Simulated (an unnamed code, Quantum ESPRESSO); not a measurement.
## Polarisability and absorbance of two-dimensional Te2Mo (model structure)

Aim: how much light one layer of Te2Mo (model structure) absorbs, and at which energies. The cell was made here by substitution or stacking, whether or not such a phase is known. The cell is first relaxed with the unnamed code.

Main program and level: Quantum ESPRESSO 7.5; DFT, PBE, plane waves with norm-conserving potentials (PseudoDojo), scalar-relativistic, independent-particle optical response without local fields and without the non-local commutator.

### 1. Starting point

The cell holds 3 atoms: 2 Te and 1 Mo. Cell: a = 3.594 Å, b = 3.594 Å, c = 30.959 Å, α = 90.0°, β = 90.0°, γ = 120.0°. All Se replaced by Te in a single layer of MoSe2. Vacuum lies along c. The height across the vacuum is the one that the program set for its solve, not the one typed.

### 2. Relaxation

Spectra hang on bond lengths, so the cell is first brought to its minimum.

This step: DFT, PBE, plane-wave PAW, default files, scalar-relativistic, relaxation (unnamed code).

File input.yaml:

```yaml
crystal:
  lattice:
    - [3.5941655863, -2.9e-09, 0.0]
    - [-1.7970827907, 3.1126387046, 0.0]
    - [0.0, 0.0, 19.30763106]
  atoms:
    - { symbol: Te, position: [0.3333333333, 0.6666666667, 0.59274755] }
    - { symbol: Te, position: [0.3333333333, 0.6666666667, 0.40734783] }
    - { symbol: Mo, position: [0.0, 0.0, 0.50004769] }
  periodic: [true, true, false]
kpoints:
  mp_grid: { grid: [7, 7, 1] }
scf:
  occupations: { method: fermi_dirac, width: 0.05 }
hamiltonian:
  xc: pbe
output:
  forces: true
  stress: true
relax:
  f_tol: 0.02
  max_steps: 50
  cell: {}
```

Launch:

```
$ dft run input.yaml --threads 4 --pin off --max-ram 8192MiB --backend cpu --events-out ev --progress --plain --runs-dir out
```

Numbers of over 12 decimals in the logs are rounded to 6 here.

The log of the run:

```text
Warning: crystal.periodic: the lattice vector that does not repeat stood 0.000° off the slab's normal, 19.308 Å along it as the deck builds it. The run solves the slab on a vector along the normal, 30.959 Å long, with every atom where it was (on the deck's vector they left 15.73 Å outside them, and the widest stretch free of ions among them is 1.79 Å). A fractional position that the run reports is one of the run's ce [...]
crystal.periodic: the lattice vector that does not repeat stood 0.000° off the slab's normal, 19.308 Å along it as the deck builds it. The run solves the slab on a vector along the normal, 30.959 Å long, with every atom where it was (on the deck's vector they left 15.73 Å outside them, and the widest stretch free of ions among them is 1.79 Å). A fractional position that the run reports is one of the run's cell, which [...]
Engine: dft, aarch64-unknown-linux-gnu
Pseudopotentials: kind: paw
Pseudopotential: Te, paw, valence charge 16, recommended cutoff 420 eV (normal), Te.paw
Pseudopotential: Mo, paw, valence charge 14, recommended cutoff 420 eV (normal), Mo.paw
Functional definition: PBE
  parameter kappa = 0.804
  parameter beta = 0.066725
  exchange = pbe_x(kappa = kappa, mu = beta*pi^2/3)
  correlation = pbe_c(beta = beta)
Crystal: 3 atoms, lattice volume = 346.352 Å³
Basis set: ecut = 420 eV, 6679 PW (Γ), exchange–correlation on 50×50×432 points (8 copies of the dense FFT grid, shifted against one another)
Bands: 28, of which v1, the nominal top of the filled ones, is band 23 counted from 1 (22 counted from 0)
Symmetry: 12 space group operations
Space group: P-6m2 (ITA 187), of the structure as read, at distance tolerance 7.0e-5 Å
k-points: 8 of 49 (time reversal used)
Non-local potential: Te, projectors of the file, l = 0: 2, l = 1: 2, l = 2: 2, l = 3: 2
Non-local potential: Mo, projectors of the file, l = 0: 3, l = 1: 2, l = 2: 2, l = 3: 1
PAW form: soft (Blöchl's): semilocal exchange-correlation on the pseudo side does not see the compensation charge
PAW one-centre angular grid: Te, 590 points (default); XC on 64 Gauss nodes
PAW one-centre angular grid: Mo, 590 points (default); XC on 64 Gauss nodes
Initial density: superposition of atomic densities (neutral atoms: chi_scale 0, normalization atom), corrected by the library's trained network
Initial wavefunctions: pseudopotential atomic-orbital guess
Functional: x = pbe(κ = 0.804, μ = 0.219515), c = pbe(β = 0.066725)
SCF iter   1: F=—  HF=-18916.711341 eV  |F-HF|=—  |Δ(HF+E_count)|=         —  Δρ=2.18e-3  dr2=6.16e-3  ethr=1.77e-3  ⟨swp⟩=17.0  Hψ=1711  notcnv=0
preconditioner: auto → Resta (q_TF=auto, 1.949 Å⁻¹)  ε∞=2.4  [insulator: Δε(μ)=1.325 eV  Ē_g=7.096 eV  σ=0.050 eV  W_gap=1.00  n_scr=18 (ndim 8)  ℏωp=8.5 eV  f_vac=0.752  D(μ)=0.00/eV (n_scr^D=0)  ε∞_Penn≈2.4  vacuum switching on, ρ_ref=3.7e-3 e/Å³]
SCF iter   2: F=—  HF=-18916.718100 eV  |F-HF|=—  |Δ(HF+E_count)|=   6.76e-3  Δρ=1.18e-3  dr2=1.55e-3  ethr=1.34e-5  ⟨swp⟩=4.0  Hψ=638  notcnv=0  defer=2
SCF iter   3: F=—  HF=-18916.720630 eV  |F-HF|=—  |Δ(HF+E_count)|=   2.53e-3  Δρ=3.49e-4  dr2=1.43e-3  ethr=3.36e-6  ⟨swp⟩=4.0  Hψ=518  notcnv=0  defer=2
SCF iter   4: F=—  HF=-18916.720619 eV  |F-HF|=—  |Δ(HF+E_count)|=   1.14e-5  Δρ=2.96e-4  dr2=8.38e-4  ethr=3.10e-6  ⟨swp⟩=2.9  Hψ=327  notcnv=0  defer=2
SCF iter   5: F=—  HF=-18916.720542 eV  |F-HF|=—  |Δ(HF+E_count)|=   7.61e-5  Δρ=8.59e-5  dr2=5.86e-5  ethr=1.82e-6  ⟨swp⟩=2.1  Hψ=292  notcnv=0  defer=2
SCF iter   6: F=—  HF=-18916.720609 eV  |F-HF|=—  |Δ(HF+E_count)|=   6.60e-5  Δρ=1.42e-5  dr2=2.01e-6  ethr=1.27e-7  ⟨swp⟩=2.5  Hψ=336  notcnv=0  defer=2
SCF iter   7: F=—  HF=-18916.720609 eV  |F-HF|=—  |Δ(HF+E_count)|=   5.04e-7  Δρ=3.36e-6  dr2=1.01e-7  ethr=4.36e-9  ⟨swp⟩=3.1  Hψ=387  notcnv=0  defer=2
SCF iter   8: F=-18916.720609 eV  HF=-18916.720609 eV  |F-HF|=3.98e-9  |Δ(HF+E_count)|=   1.57e-8  Δρ=5.65e-7  dr2=1.16e-9  ethr=2.17e-10  ⟨swp⟩=6.9  Hψ=963  notcnv=0
SCF 1 converged in 8 iterations: F = -18916.720609 eV  dr2 = 1.16e-9
  greatest PAW one-centre occupation: 0.998 electrons in one spin orbital (limit 2), on the Mo atom at site 2 (counted from 0), in its partial waves of l = 0
relax step   1: F+E_penalty+E_count = -18916.72060904 eV  Δ(F+E_penalty+E_count) = +0.000e0 eV  max|allowed force component| = 5.051e-2 eV/Å  Δτ_max = 0.0000 Å  P = -0.979 N/m  Ω = 346.352 Å³  fix = [c, alpha, beta]  reactions: c -0.000 N/m  (8 SCF iters, dr2 threshold 1.00e-7 eV, accepted)
Crystal: 3 atoms, lattice volume = 336.805 Å³
Basis set: ecut = 420 eV, 6517 PW (Γ), exchange–correlation on 50×50×432 points (8 copies of the dense FFT grid, shifted against one another)
Initial density: handed on by an earlier stage of this run
Initial wavefunctions: those handed on with the density
iter 1 solved again at ethr=1.46e-5 eV; its pass at ethr=3.10e-3 eV (dr2=6.72e-3 eV) is discarded
SCF iter   1: F=—  HF=-18916.726310 eV  |F-HF|=—  |Δ(HF+E_count)|=         —  Δρ=1.21e-3  dr2=6.98e-3  ethr=1.46e-5  ⟨swp⟩=3.0  Hψ=1816  notcnv=0
preconditioner: auto → Resta (q_TF=auto, 1.958 Å⁻¹)  ε∞=2.4  [insulator: Δε(μ)=1.426 eV  Ē_g=7.142 eV  σ=0.050 eV  W_gap=1.00  n_scr=18 (ndim 8)  ℏωp=8.6 eV  f_vac=0.746  D(μ)=0.00/eV (n_scr^D=0)  ε∞_Penn≈2.4  vacuum switching on, ρ_ref=3.7e-3 e/Å³]
SCF iter   2: F=—  HF=-18916.724628 eV  |F-HF|=—  |Δ(HF+E_count)|=   1.68e-3  Δρ=5.56e-4  dr2=6.90e-4  ethr=1.46e-5  ⟨swp⟩=3.8  Hψ=456  notcnv=0
SCF iter   3: F=—  HF=-18916.724581 eV  |F-HF|=—  |Δ(HF+E_count)|=   4.69e-5  Δρ=2.13e-4  dr2=1.52e-4  ethr=1.50e-6  ⟨swp⟩=2.5  Hψ=305  notcnv=0
SCF iter   4: F=—  HF=-18916.724738 eV  |F-HF|=—  |Δ(HF+E_count)|=   1.57e-4  Δρ=2.53e-4  dr2=7.98e-4  ethr=3.31e-7  ⟨swp⟩=3.2  Hψ=395  notcnv=0
SCF iter   5: F=—  HF=-18916.724654 eV  |F-HF|=—  |Δ(HF+E_count)|=   8.43e-5  Δρ=2.03e-5  dr2=2.54e-6  ethr=3.31e-7  ⟨swp⟩=2.9  Hψ=327  notcnv=0
SCF iter   6: F=-18916.724654 eV  HF=-18916.724654 eV  |F-HF|=3.07e-8  |Δ(HF+E_count)|=   4.38e-7  Δρ=7.38e-6  dr2=1.69e-7  ethr=6.52e-10  ⟨swp⟩=5.8  Hψ=1274  notcnv=0
SCF 2 converged in 6 iterations: F = -18916.724654 eV  dr2 = 1.69e-7
relax step   2: F+E_penalty+E_count = -18916.72465424 eV  Δ(F+E_penalty+E_count) = -4.045e-3 eV  max|allowed force component| = 2.303e-1 eV/Å  Δτ_max = 0.0399 Å  P = -0.137 N/m  Ω = 336.805 Å³  energy of the carried Pulay correction = +3.956e-4 eV  fix = [c, alpha, beta]  reactions: c -0.000 N/m  (6 SCF iters, dr2 threshold 3.00e-7 eV, accepted)
Crystal: 3 atoms, lattice volume = 338.649 Å³
Basis set: ecut = 420 eV, 6541 PW (Γ), exchange–correlation on 50×50×432 points (8 copies of the dense FFT grid, shifted against one another)
iter 1 solved again at ethr=5.35e-6 eV; its pass at ethr=3.10e-3 eV (dr2=2.46e-3 eV) is discarded
SCF iter   1: F=—  HF=-18916.729698 eV  |F-HF|=—  |Δ(HF+E_count)|=         —  Δρ=7.37e-4  dr2=2.45e-3  ethr=5.35e-6  ⟨swp⟩=4.0  Hψ=1649  notcnv=0
preconditioner: auto → Resta (q_TF=auto, 1.956 Å⁻¹)  ε∞=2.4  [insulator: Δε(μ)=1.385 eV  Ē_g=7.156 eV  σ=0.050 eV  W_gap=1.00  n_scr=18 (ndim 8)  ℏωp=8.6 eV  f_vac=0.749  D(μ)=0.00/eV (n_scr^D=0)  ε∞_Penn≈2.4  vacuum switching on, ρ_ref=3.7e-3 e/Å³]
SCF iter   2: F=—  HF=-18916.729637 eV  |F-HF|=—  |Δ(HF+E_count)|=   6.11e-5  Δρ=5.86e-4  dr2=3.52e-3  ethr=5.32e-6  ⟨swp⟩=2.2  Hψ=282  notcnv=0
SCF iter   3: F=—  HF=-18916.729302 eV  |F-HF|=—  |Δ(HF+E_count)|=   3.35e-4  Δρ=3.01e-4  dr2=4.01e-4  ethr=5.32e-6  ⟨swp⟩=2.9  Hψ=303  notcnv=0
SCF iter   4: F=—  HF=-18916.729257 eV  |F-HF|=—  |Δ(HF+E_count)|=   4.52e-5  Δρ=1.05e-4  dr2=2.81e-5  ethr=8.72e-7  ⟨swp⟩=2.2  Hψ=302  notcnv=0
SCF iter   5: F=—  HF=-18916.729328 eV  |F-HF|=—  |Δ(HF+E_count)|=   7.16e-5  Δρ=1.85e-5  dr2=1.48e-6  ethr=6.12e-8  ⟨swp⟩=2.5  Hψ=345  notcnv=0
SCF iter   6: F=-18916.729328 eV  HF=-18916.729328 eV  |F-HF|=4.66e-8  |Δ(HF+E_count)|=   1.78e-7  Δρ=3.64e-6  dr2=1.03e-7  ethr=6.52e-10  ⟨swp⟩=7.2  Hψ=1005  notcnv=0
SCF 3 converged in 6 iterations: F = -18916.729328 eV  dr2 = 1.03e-7
relax step   3: F+E_penalty+E_count = -18916.72932835 eV  Δ(F+E_penalty+E_count) = -4.674e-3 eV  max|allowed force component| = 1.311e-2 eV/Å  Δτ_max = 0.0224 Å  P = +0.057 N/m  Ω = 338.649 Å³  energy of the carried Pulay correction = +3.183e-4 eV  fix = [c, alpha, beta]  reactions: c +0.000 N/m  (6 SCF iters, dr2 threshold 3.00e-7 eV, accepted)
[...]
relax step   4: F+E_penalty+E_count = -18916.72934059 eV  Δ(F+E_penalty+E_count) = -1.224e-5 eV  max|allowed force component| = 2.801e-4 eV/Å  Δτ_max = 0.0006 Å  P = +0.007 N/m  Ω = 338.815 Å³  energy of the carried Pulay correction = +3.114e-4 eV  fix = [c, alpha, beta]  reactions: c +0.000 N/m  (5 SCF iters, dr2 threshold 4.43e-9 eV, accepted)
Basis set: ecut = 420 eV, 6541 PW (Γ), exchange–correlation on 48×48×432 points (8 copies of the dense FFT grid, shifted against one another)
Initial wavefunctions: pseudopotential atomic-orbital guess (no wavefunctions were taken with the density)
iter 1 solved again at ethr=1.35e-7 eV; its pass at ethr=3.10e-3 eV (dr2=6.23e-5 eV) is discarded
SCF iter   1: F=—  HF=-18916.728948 eV  |F-HF|=—  |Δ(HF+E_count)|=         —  Δρ=1.36e-5  dr2=8.88e-8  ethr=1.35e-7  ⟨swp⟩=6.5  Hψ=2660  notcnv=0
SCF iter   2: F=—  HF=-18916.729028 eV  |F-HF|=—  |Δ(HF+E_count)|=   7.99e-5  Δρ=6.76e-6  dr2=2.93e-8  ethr=1.93e-10  ⟨swp⟩=4.9  Hψ=649  notcnv=0
SCF iter   3: F=—  HF=-18916.729028 eV  |F-HF|=—  |Δ(HF+E_count)|=   4.82e-8  Δρ=3.86e-6  dr2=1.48e-7  ethr=6.37e-11  ⟨swp⟩=3.0  Hψ=456  notcnv=0  recentre
SCF iter   4: F=—  HF=-18916.729028 eV  |F-HF|=—  |Δ(HF+E_count)|=   1.56e-8  Δρ=1.12e-6  dr2=1.20e-9  ethr=6.37e-11  ⟨swp⟩=3.1  Hψ=355  notcnv=0
SCF iter   5: F=—  HF=-18916.729028 eV  |F-HF|=—  |Δ(HF+E_count)|=   1.16e-9  Δρ=1.51e-7  dr2=4.71e-11  ethr=2.62e-12  ⟨swp⟩=3.9  Hψ=526  notcnv=0
SCF iter   6: F=-18916.729028 eV  HF=-18916.729028 eV  |F-HF|=5.46e-11  |Δ(HF+E_count)|=    0.00e0  Δρ=2.61e-8  dr2=3.58e-12  ethr=1.00e-12  ⟨swp⟩=10.2  Hψ=1405  notcnv=0
SCF 5 converged in 6 iterations: F = -18916.729028 eV  dr2 = 3.58e-12
relax step   5: F+E_penalty+E_count = -18916.72902811 eV  Δ(F+E_penalty+E_count) = +3.125e-4 eV  max|allowed force component| = 3.321e-4 eV/Å  Δτ_max = 0.0000 Å  P = +0.007 N/m  Ω = 338.815 Å³  fix = [c, alpha, beta]  reactions: c +0.000 N/m  stress off target by 7.50e-3 N/m on what of the cell is left free  SCF on the basis re-selected at this cell (its energy is not comparable with the rows above)  (6 SCF iters)
basis re-selected at this cell: Δ(F+E_penalty+E_count) = +3.125e-4 eV, ΔP = +0.001 N/m vs the last step (what re-selecting the basis moved, of the pressure what is left beyond the Pulay correction that the steps carried, after the strain that the cell walked since its last selection, with what the two solves' SCF thresholds leave and, on support functions, any second-order correction that the steps lacked; it is no measure of the basis error at this ecutwfc). The dense FFT grid was sized anew with the basis: this SCF ran on 24×24×216 points, the steps before it on 25×25×216, so part of this shift can come from that change (see relax.cell in the input reference). [rest of the remark cut]
SCF converged after 6 iterations
Free energy (F): -18916.729028 eV
Harris-Foulkes:  -18916.729028 eV  (|F-HF|=5.46e-11)
Internal energy: -18916.729028 eV  (E = F + TS)
E sigma→0 (E₀):  -18916.729028 eV
Entropy (-TS):   -0.000000 eV (-0.000 meV/atom)
Fermi energy:    -4.319037 eV
--- Per-component energies (eV) ---
  E_band       = -1360.385891
  E_kinetic    = 802.732633
  E_local      = -106591.671908  (includes V_loc(G=0)·N_el)
  E_nonlocal   = -476.426767
  E_hartree    = 53123.660296
  E_xc         = -431.955629
  E_vxc        = -437.159060  (∫ρ·V_xc dr)
  E_paw        = -12526.920498  (= ΣΔE_a)
  E_vpaw       = -905.181272  (= ΣTr[D̂ρ^β])
  E_aug_tail   = -0.000321  (compensation charges beyond the density's cutoff)
  E_ewald      = 47183.853167
  E_smearing   = -0.000000  (= −TS)
  E_closure    = 0.000000  (closes the sum)
  Σ components = -18916.729028   (vs F -18916.729028, Δ=0.00e0)
--- Forces (eV/Å), atoms counted from 1 ---
  atom   1  Te     0.00000000    -0.00000000     0.00033209
  atom   2  Te     0.00000000    -0.00000000    -0.00033209
  atom   3  Mo    -0.00000000     0.00000000     0.00000000
  max |Σ_I F_I| component: 2.08e-17 eV/Å
--- 2D stress c σ (N/m, compression-positive) ---
        0.007497       0.000000       0.000000
        0.000000       0.007497       0.000000
        0.000000       0.000000       0.000000
  P = ½ c Tr σ = 0.0075 N/m
--- Relaxed structure (4 steps of the walk, 4 accepted, 1 SCFs on fresh bases) ---
  F+E_penalty+E_count = -18916.72902811 eV   max|allowed force component| = 3.321e-4 eV/Å   (the final SCF, on the basis selected at the relaxed cell)
  cell:  # Å, volume = 338.8155 Å³
    - [3.554848, -2.833172395184489e-9, 0.0]
    - [-1.777424, 3.078589, 0.0]
    - [0.0, 0.0, 30.959259]
  atoms:
    - { symbol: Te, position: [0.333333, 0.666667, 0.370251] }
    - { symbol: Te, position: [0.333333, 0.666667, 0.253455] }
    - { symbol: Mo, position: [4.111937129797068e-18, 3.2895497025451866e-17, 0.311853] }
```

Wall time 8.8 s (4 threads of Arm Neoverse V1, shared host); peak memory 0.61 GiB; 32 s of CPU time.

With the open boundary the program solves in a cell lengthened to 31.0 Å along the normal; volumes below are of that cell.

Relaxation path:

```csv
step,energy less that of the first step (eV),largest force component (eV/Å),volume (Å³)
1,0.0000,0.0505,346.35
2,-0.0040,0.2303,336.80
3,-0.0087,0.0131,338.65
4,-0.0087,0.0003,338.82
5*,-0.0084,0.0003,338.82
```

Relaxation steps marked * repeat the geometry before them on a plane-wave basis chosen anew for their cell, so energy and pressure can jump there.

The run keeps the 12 symmetry operations that it works with, so distortions that break them were not tested.

```csv
cell as run,before,after,change
a (Å),3.594,3.555,-1.1 %
b (Å),3.594,3.555,-1.1 %
```

The atoms that moved most (Å, along periodic axes as changes of fractional coordinates times the final cell, across vacuum about the mean position):

```csv
atom,dx,dy,dz,length
Te2,0.000,0.000,-0.018,0.018
Te1,0.000,0.000,0.018,0.018
```

The relaxed structure:

```xyz
3
Lattice="3.5548 0.0000 0.0000 -1.7774 3.0786 0.0000 0.0000 0.0000 30.9593" Properties=species:S:1:pos:R:3
Te    0.0000    2.0524   11.4627
Te    0.0000    2.0524    7.8468
Mo    0.0000    0.0000    9.6547
```

The relaxation ends with a largest force component of 3.3e-4 eV/Å.

(Part 1 of 4 ends here.)

[Machine, clock, banner and «Message from routine» lines are left out of the logs.]

[Logs are printed without paths, hosts, clocks, repeated set-up lines and the standing remarks that a program may print on its own settings, such as how far it seeks lower states.]

[Hosts, paths, dates, database ids (printed as entryN), source tags and the programs' standing remarks are cut or masked in the printed files.]
